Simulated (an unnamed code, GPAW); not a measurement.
# Optical response of a layer of WS2 (model structure), part 2 of 2

A sheet has no bulk dielectric constant, so the results for WS2 (model structure) are given per area. The structure is a model built here, which may or may not match a known phase. The cell is first relaxed with the unnamed code.

GPAW 26.7.0; DFT, PBE, plane-wave PAW (GPAW data sets), scalar-relativistic, RPA, optical limit.

So far: The structure; Relaxation.

### 3. Ground state

The self-consistent density comes first; it also tells whether there is a gap, which decides the occupations and the need for a Drude term.

This step: DFT, PBE, plane-wave PAW (GPAW data sets), scalar-relativistic, ground state (GPAW 26.7.0).

The cell differs from the one that the last finished run ended in (c 30.084 → 19.081 Å).

gs.py reads:

```python
from ase import Atoms
from ase.dft.bandgap import bandgap
from gpaw import GPAW, PW, FermiDirac

atoms = Atoms(['W', 'S', 'S'],
              cell=[[3.18832528, 0.00000000, 0.00000000],
                    [1.59416264, 2.76117068, 0.00000000],
                    [0.00000000, 0.00000000, 19.08115000]],
              scaled_positions=[[0.66666667, 0.66666667, 0.50000035],
                                [1.00000000, 1.00000000, 0.41772257],
                                [1.00000000, 1.00000000, 0.58227743]],
              pbc=[True, True, False])
atoms.calc = GPAW(mode=PW(400), xc='PBE', kpts={'size': (8, 8, 1), 'gamma': True},
                  occupations=FermiDirac(0.05), maxiter=150, txt='gs.txt')
print('energy (eV)', atoms.get_potential_energy())
print('Fermi level (eV)', atoms.calc.get_fermi_level())
print('valence electrons', atoms.calc.get_number_of_electrons())
print('gap (eV)', bandgap(atoms.calc, output=None)[0])
print('direct gap (eV)', bandgap(atoms.calc, direct=True, output=None)[0])
atoms.calc.write('gs.gpw')
```

Started as:

```sh
OMP_NUM_THREADS=1 python gs.py
```

Numbers of over 12 decimals in the logs are rounded to 6 here.

The program printed:

```text
__  _  _
 | _ |_)|_||  |
 |__||  | ||/\| - 26.7.0

Versions:
  Python: 3.12.14
  ASE:    3.29.0
  Numpy:  2.5.5
  Scipy:  1.18.1
  Libxc:  7.0.0

Input parameters:
  mode=PW(ecut=400.0),
  kpts=MonkhorstPack(size=(8, 8, 1), gamma=True),
  maxiter=150,
  occupations=Occupations(name='fermi-dirac', width=0.05, fixmagmom=False),
  xc=XC(name='PBE')

Diagonalizing LCAO Hamiltonian
Converting LCAO to pw mode

            S

       W

            S

Atoms  # Å, Bohr magnetons
|   | symbol |        x |        y |         z |    initial magnetic moments |
| 0 |      W | 3.188325 | 1.840780 |  9.540582 | ( 0.0000,  0.0000,  0.0000) |
| 1 |      S | 4.782488 | 2.761171 |  7.970627 | ( 0.0000,  0.0000,  0.0000) |
| 2 |      S | 4.782488 | 2.761171 | 11.110523 | ( 0.0000,  0.0000,  0.0000) |

Unit cell  # Å
| periodic |        x |        y |         z |   lengths |    angles |
|      yes | 3.188325 | 0.000000 |  0.000000 |  3.188325 | 90.000000 |
|      yes | 1.594163 | 2.761171 |  0.000000 |  3.188325 | 90.000000 |
|       no | 0.000000 | 0.000000 | 19.081150 | 19.081150 | 60.000000 |

Number of symmetries: 2
Symmetry operations  # r_c * U_cc + t_c -> r_c
|   | kind |            matrix            |
| 0 |  E   |  1, 0, 0,  0, 1, 0,  0, 0, 1 |
| 1 |  σ   | -1, 0, 0, -1, 1, 0,  0, 0, 1 |

BZ-sampling:
  Number of BZ points: 64
  Number of IBZ points: 21

  Monkhorst-Pack size: [8, 8, 1]
  Monkhorst-Pack shift: [0.0625, 0.0625, 0.0]

K-points  # in reciprocal-cell coordinates
|     |                                coordinates |     weight |
|   0 | (  0.00000000,   0.00000000,   0.00000000) | 0.01562500 |
|   1 | (  0.00000000,   0.12500000,   0.00000000) | 0.03125000 |
|   2 | (  0.00000000,   0.25000000,   0.00000000) | 0.03125000 |
|   3 | (  0.00000000,   0.37500000,   0.00000000) | 0.03125000 |
|   4 | (  0.00000000,   0.50000000,   0.00000000) | 0.01562500 |
|   5 | (  0.12500000,   0.12500000,   0.00000000) | 0.06250000 |
|   6 | (  0.12500000,   0.25000000,   0.00000000) | 0.06250000 |
|   7 | (  0.12500000,   0.37500000,   0.00000000) | 0.06250000 |
|   8 | (  0.12500000,   0.50000000,   0.00000000) | 0.06250000 |
|   9 | (  0.25000000,  -0.37500000,   0.00000000) | 0.03125000 |
| ... |                                            |            |
|  20 | (  0.50000000,   0.50000000,   0.00000000) | 0.03125000 |

Plane wave coefficients: 3073
Cutoff: 400.0 eV

Spin-components: 1 (collinear spins)
Bands:           20
Projectors:      16
Spin-degeneracy: 2
Datatype:        complex128

Parallelization:
  kpt:    1
  domain: 1
  band:   1

Density:
  Valence electrons: 26.0
  Components: 1
  Grid points: [15 15 90]
  Charge: 0.0  # |e|

Potential:
  Grid points: [15 15 90]

species:
  W:
    name:    Tungsten
    id:
    Z:       74.0
    valence: 14
    core:    60
    charge:  0.0  # [|e|]
    compensation charges:
      type: gauss
      rc: 0.40  # [Å]
      lmax: 2
    cutoffs:
      filter: 2.36  # [Å]
      core: 3.02  # [Å]
    projectors
    | kind |    occ | energy [eV] | rcut [Å] |
    |   5s |  2.000 |     -78.830 |    1.344 |
    |   6s |  2.000 |      -5.697 |    1.344 |
    |   5p |  6.000 |     -43.233 |    1.355 |
    |   6p |  0.000 |      -1.367 |    1.355 |
    |   5d |  4.000 |      -4.494 |    1.228 |
    |    d |        |      22.717 |    1.228 |

    Using partial waves for W as LCAO basis

  S:
    name:    Sulfur
    id:
    Z:       16.0
    valence: 6
    core:    10
    charge:  0.0  # [|e|]
    compensation charges:
      type: gauss
      rc: 0.24  # [Å]
      lmax: 2
    cutoffs:
      filter: 1.77  # [Å]
      core: 1.66  # [Å]
    projectors
    | kind |    occ | energy [eV] | rcut [Å] |
    |   3s |  2.000 |     -17.254 |    0.974 |
    |   3p |  4.000 |      -7.008 |    0.979 |
    |    s |        |       9.957 |    0.974 |
    |    p |        |      20.203 |    0.979 |
    |    d |        |       0.000 |    0.900 |

    Using partial waves for S as LCAO basis

Reference energy: -460486.911450  # eV

eigensolver:
  PPCG
  Converge bands: occupied
  niter=2

density mixing:
  MSR1-Mixer
  Pratt-step length: 0.05
  Maximum mixing coefficient: 0.75
  Old densities: 10
  SVD Regularization: 0.005
  Good broyden scale: 1.0
  Trust region scale: 1.0
  Backstep threshold: 4.0
  History deletion threshold: 6.0
  Fourier metric: weight=20.0, sigma=0.015

occupation numbers:
  Fermi-Dirac:
    width: 0.0500  # eV

poisson solver:
  ecut: 3200.0  # eV

xc functional:
  name: PBE with 2 nearest neighbor stencil

convergence criteria:
- Maximum [total energy] change in last 3 cyles: 0.0005 eV / valence electron
- Maximum integral of absolute [dens]ity change: 0.0001 electrons / valence electron
- Maximum integral of absolute [eigenst]ate change: 4e-08 eV^2 / valence electron
maximum number of iterations: 150

SCF iterations
|iter     |      energy | eigst |  dens |
|iter:   1||  -22.573418 | +0.17 |       |
|iter:   2||  -22.526562 | -1.48 | -1.16 |
|iter:   3||  -22.281728 | -1.42 | -1.21 |
|iter:   4||  -22.242215 | -1.82 | -1.56 |
|iter:   5||  -22.230151 | -2.73 | -1.80 |
|iter:   6||  -22.230032c| -3.48 | -2.15 |
|iter:   7||  -22.230057c| -4.35 | -3.03 |
|iter:   8||  -22.230060c| -5.05 | -3.70 |
|iter:   9||  -22.230060c| -5.57 | -4.19c|
|iter:  10||  -22.230060c| -6.00 | -4.30c|
|iter:  11||  -22.230060c| -6.46 | -5.07c|
|iter:  12||  -22.230060c| -6.84 | -5.54c|
|iter:  13||  -22.230060c| -7.23 | -6.31c|
|iter:  14||  -22.230060c| -7.52c| -6.76c|

Converged in 14 steps
Energy contributions relative to reference atoms: (reference = -460486.911450)

Energy contributions:
  Kinetic:          13.925995
  Coulomb:         -16.461493
  Zero:              0.075191
  External:          0.000000
  Xc:              -19.769753
  Entropy:          -0.000000
  Spinorbit:         0.000000
  ----------------------------
  Free energy:     -22.230060
  Extrapolated:    -22.230060

dipole moment: (33.956166, 19.604601, 0.000022)  # |e|*Ang

Fermi level: -0.346
Eigenvalues  # (at kpt = [0.000, 0.000, 0.000])
| band index |      eig [eV] | occ [0-2] |
|          0 |       -75.150 |     2.000 |
|        ... |               |           |
|          5 |       -14.412 |     2.000 |
|          6 |        -7.609 |     2.000 |
|          7 |        -4.155 |     2.000 |
|          8 |        -4.155 |     2.000 |
|          9 |        -3.404 |     2.000 |
|         10 |        -2.924 |     2.000 |
|         11 |        -2.924 |     2.000 |
|         12 |        -1.344 |     2.000 |
|         13 |         1.555 |     0.000 |
|         14 |         1.555 |     0.000 |
|         15 |         1.711 |     0.000 |
|         16 |         1.711 |     0.000 |
|         17 |         3.646 |     0.000 |
|         18 |         4.110 |     0.000 |
|         19 |         4.246 |     0.000 |

Gap: 2.095 eV
Transition (v -> c):
  (s=0, k=0, n=12, [0.00, 0.00, 0.00]) -> (s=0, k=9, n=13, [0.25, -0.38, 0.00])
Direct/indirect transitions are different
Direct gap: 2.248 eV
Transition at: (s=0, k=9, n=12, [0.25, -0.38, 0.00])
vacuum-level: 4.413  # V

--- standard output ---
energy (eV) -22.230060
Fermi level (eV) -0.346126
valence electrons 26.0
gap (eV) 2.095050
direct gap (eV) 2.248109
```

Read-outs, printed or worked out from the files:

| Item | Value |
| --- | --- |
| energy | -22.23 eV |
| Fermi energy | -0.3461 eV |
| gap on the k-mesh | 2.095 eV |
| direct gap on the mesh | 2.248 eV |
| electrons | 26 |

There is a gap, 2.10 eV on this mesh (points off the mesh can give less), so no carriers' term is needed.

### 4. Bands for the response

At the fixed density, many empty bands are solved on the mesh of the response, since the spectrum sums over them.

This step: DFT, PBE, plane-wave PAW (GPAW data sets), scalar-relativistic, bands at fixed density (GPAW 26.7.0).

nscf.py reads:

```python
from ase.dft.bandgap import bandgap
from gpaw import GPAW, FermiDirac

calc = GPAW('gs.gpw').fixed_density(kpts={'size': (24, 24, 1), 'gamma': True}, nbands=32, convergence={'bands': 26},
                                    occupations=FermiDirac(0.001), txt='nscf.txt')
print('gap (eV)', bandgap(calc, output=None)[0])
print('direct gap (eV)', bandgap(calc, direct=True, output=None)[0])
calc.write('full.gpw', mode='all')
```

Started as:

```sh
OMP_NUM_THREADS=1 python nscf.py
```

The program printed:

```text
Diagonalizing LCAO Hamiltonian
Converting LCAO to pw mode
convergence criteria:
- Maximum integral of absolute [eigenst]ate change: 4e-08 eV^2 / valence electron
maximum number of iterations: 150

SCF iterations
|iter     |      energy | eigst |  dens |
|iter:   1||             | +2.09 |       |
|iter:   2||             | +0.89 |       |
|iter:   3||             | -0.38 |       |
|iter:   4||             | -1.71 |       |
|iter:   5||             | -2.83 |       |
|iter:   6||             | -3.72 |       |
|iter:   7||             | -4.60 |       |
|iter:   8||             | -5.36 |       |
|iter:   9||             | -6.16 |       |
|iter:  10||             | -6.83 |       |
|iter:  11||             | -7.43c|       |
SCF steps: 11
  __  _  _
 | _ |_)|_||  |
 |__||  | ||/\| - 26.7.0

Versions:
  Python: 3.12.14
  ASE:    3.29.0
  Numpy:  2.5.5
  Scipy:  1.18.1
  Libxc:  7.0.0

Input parameters:
  mode=PW(ecut=400.0),
  convergence={'bands': 26},
  gpts=array([15, 15, 90]),
  kpts=MonkhorstPack(size=(24, 24, 1), gamma=True),
  maxiter=150,
  nbands=32,
  occupations=Occupations(name='fermi-dirac', width=0.001, fixmagmom=False),
  parallel={},
  xc=XC(name='PBE')

--- standard output ---
gap (eV) 1.801192
direct gap (eV) 1.801192
```

Numbers from this step:

- gap on the k-mesh: 1.801 eV
- direct gap on the mesh: 1.801 eV

### 5. Dielectric function, RPA

Local fields let the induced charge screen the field inside the cell, which as a rule lowers ε, most along directions where the density is uneven.

This step: DFT, PBE, plane-wave PAW (GPAW data sets), scalar-relativistic, RPA, optical limit (GPAW 26.7.0).

df.py reads:

```python
from gpaw.response.df import DielectricFunction

df = DielectricFunction('full.gpw', frequencies={'type': 'nonlinear', 'domega0': 0.03, 'omega2': 8},
                        ecut=80,
                        eta=0.05,
                        nbands=26,
                        truncation='2D',
                        txt='df.txt')
for direction in ['x', 'z']:
    df.get_polarizability(xc='RPA', direction=direction, filename=f'df_{direction}.csv')
```

Started as:

```sh
OMP_NUM_THREADS=1 python df.py
```

The program printed:

```text
Using integrator: PointIntegrator
NonLinearFrequencyDescriptor(from 0.000 to 86.247 eV, 527 points)
Nonperiodic BCs:  [False False  True]
Using integrator: PointIntegrator
NonLinearFrequencyDescriptor(from 0.000 to 86.247 eV, 527 points)
Nonperiodic BCs:  [False False  True]

Calculating chi0 body with:
    Ground state adapter containing:
    Number of spins: 1
    Number of kpoints: 576
    Number of irreducible kpoints: 157
    Number of completely occupied states: 13
    Number of partially occupied states: 13

    Linear response parametrization:
    q_c: [0.0, 0.0, 0.0]
    Number of frequency points: 527
    Planewave cutoff: 80.0
    Number of bands: 26
    Number of planewaves: 285
    Broadening (eta): 0.05

Integrating chi0 body.

Symmetries of q_c:
    Direct symmetries (Uq -> q): 2
    Indirect symmetries (TUq -> q): 2
In total 4 allowed symmetries.

157 groups of equivalent kpoints. 72.743056% reduction.

Integral kind: spectral function

Calculating chi0 optical extensions with:
    Ground state adapter containing:
    Number of spins: 1
    Number of kpoints: 576
    Number of irreducible kpoints: 157
    Number of completely occupied states: 13
    Number of partially occupied states: 13

    Linear response parametrization:
    Number of frequency points: 527
    Planewave cutoff: 80.0
    Number of bands: 26
    Number of planewaves: 285
    Broadening (eta): 0.05
Integrating chi0 head and wings.

Symmetries of q_c:
    Direct symmetries (Uq -> q): 2
    Indirect symmetries (TUq -> q): 2
In total 4 allowed symmetries.

157 groups of equivalent kpoints. 72.743056% reduction.

Integral kind: spectral function wings
```

This step gave:

| Property | Result |
| --- | --- |
| static polarisability along x | 5.381 Å |

Some rows of df_x.csv (energy; Re and Im without local fields; Re and Im with them):

```text
0.000000, 5.803944, 0.000000, 5.380549, 0.000000
0.181693, 5.819607, 0.008671, 5.394121, 0.007510
0.366838, 5.868677, 0.017998, 5.436593, 0.015563
0.555532, 5.956057, 0.028635, 5.512043, 0.024685
0.747880, 6.090001, 0.041585, 5.627253, 0.035680
0.943989, 6.284440, 0.058636, 5.793533, 0.049963
1.143969, 6.564401, 0.083551, 6.030952, 0.070487
1.347938, 6.981361, 0.126513, 6.380256, 0.105168
1.556014, 7.675693, 0.232237, 6.951078, 0.188519
1.768324, 9.054191, 1.265576, 8.064174, 0.985101
1.984998, 8.089831, 5.193902, 7.801024, 4.140471
2.206172, 9.435151, 2.213552, 8.313461, 1.647832
2.431988, 8.171377, 3.186972, 7.402252, 2.573278
2.662593, 13.478429, 7.618885, 11.408734, 4.431639
2.898142, 8.804468, 9.595349, 9.267171, 6.622827
3.138794, 1.215462, 10.695407, 5.884592, 11.203966
3.384719, 1.388537, 6.238915, 2.261284, 8.005508
3.636090, 1.359524, 5.882942, 1.529117, 8.079468
3.893091, 4.230761, 4.671752, 2.574211, 5.741808
4.155914, 2.292194, 8.436801, 1.044816, 7.808555
4.424758, 2.958078, 6.905918, 2.139783, 6.158167
4.699832, 0.618811, 5.268332, 0.170597, 4.907981
4.981356, -1.491567, 5.504547, -1.791492, 5.323490
5.269559, -0.482952, 5.667667, -0.651994, 4.955974
5.564682, 1.545832, 5.510803, 0.874108, 4.244141
5.866977, -0.657353, 4.026405, -0.660833, 3.354969
```

The absorbance of the free sheet, E ∥ x has structure finer than the step of the table below, so its rows give means over 0.2 eV, whole bins alone (the curve runs from 0 to 5.87 eV). Peaks (eV: height): 3.26: 19.0, 3.64: 15.6, 4.16: 17.0, 4.47: 17.4, 4.84: 17.5, 5.32: 14.3, 5.66: 15.8.

Sum at mesh points, not converged in k; values under the direct gap are tails of Lorentzian lines. The absorbance of the free sheet, E ∥ x by photon energy; means over each step:

photon energy (eV), absorbance of the free sheet, E ∥ x (%) and a bar:
```
      0.2        0.0 
      0.4        0.0 
      0.6        0.0 
      0.8        0.0 
      1.0        0.0 
      1.2        0.1 
      1.4        0.1 
      1.6        0.3 
      1.8        1.2 ##
      2.0        3.2 #####
      2.2        2.4 ####
      2.4        3.6 ######
      2.6        4.7 ########
      2.8       10.5 #################
      3.0       14.9 ########################
      3.2       18.4 ##############################
      3.4       15.8 ##########################
      3.6       14.4 #######################
      3.8       12.6 #####################
      4.0       15.2 #########################
      4.2       15.6 #########################
      4.4       14.1 #######################
      4.6       14.7 ########################
      4.8       15.4 #########################
      5.0       13.8 ######################
      5.2       13.3 ######################
      5.4       11.3 ##################
      5.6       13.8 #######################
```

The Im polarisability per area has structure finer than the step of the table below, so its rows give means over 0.2 eV, whole bins alone (the curve runs from 0 to 5.87 eV). Peaks (eV: height): E ∥ x 1.99: 4.14, 2.39: 2.97, 3.26: 11.5, 4.16: 7.81, 4.47: 7.49, 4.84: 6.94, 5.61: 5.26; E ∥ z 5.61: 0.0553, 5.82: 0.0548.

Sum at mesh points, not converged in k; values under the direct gap are tails of Lorentzian lines. The Im polarisability per area by photon energy; means over each step:

```csv
photon energy (eV),E ∥ x (Å),E ∥ z (Å)
0.2,0.00830,2.8e-5
0.4,0.0171,5.5e-5
0.6,0.0271,8.4e-5
0.8,0.0393,1.1e-4
1.0,0.0553,1.4e-4
1.2,0.0788,1.8e-4
1.4,0.121,2.1e-4
1.6,0.250,2.5e-4
1.8,1.05,2.9e-4
2.0,2.64,3.4e-4
2.2,1.73,4.0e-4
2.4,2.46,4.8e-4
2.6,2.99,6.4e-4
2.8,6.68,0.00167
3.0,9.33,0.00296
3.2,11.3,0.00328
3.4,8.79,0.00564
3.6,7.37,0.00968
3.8,6.01,0.0138
4.0,7.09,0.0132
4.2,7.02,0.0125
4.4,5.92,0.0109
4.6,5.93,0.0100
4.8,6.01,0.0129
5.0,5.10,0.0171
5.2,4.65,0.0155
5.4,3.75,0.0277
5.6,4.54,0.0503
```

### 6. Summary of results

```
static polarisability along x : 5.38 Å
```

At this level (PBE, RPA) the WS2 sheet has a static in-plane polarisability of 5.38 Å and absorbs 3.2 % of green light at normal incidence. On the mesh the gap is 1.80 eV and the least direct gap 1.80 eV. Excitons and phonon-assisted transitions are missing; PBE gaps are as a rule too small, which pulls the onset down and the polarisability up. Spin-orbit coupling is left out although heavy atoms are present. The curves end at 6 eV, about where the summed bands run out. GPAW gives the polarisability directly, with the Coulomb interaction cut off across the sheet. In this version of GPAW the matrix elements of the optical limit are incomplete, which can lower ε − 1 by up to a tenth where first-row anions or d states rule, and shift it by more in d metals. The sum runs over mesh points 0.09 Å⁻¹ apart with no interpolation, so peaks are partly noise of the mesh and static values carry its error. Besides steps told in other documents, this task had 1 step that the program refused or didn't finish and 2 runs with a known fault of program or setting; those not told in a step above aren't shown.

[Machine, clock and banner lines and Python warnings are left out of the logs.]

[Logs are printed without paths, hosts, clocks, repeated set-up lines and the standing remarks that a program may print on its own settings, such as how far it seeks lower states.]

[Hosts, paths, dates, database ids (printed as entryN), source tags and the programs' standing remarks are cut or masked in the printed files.]
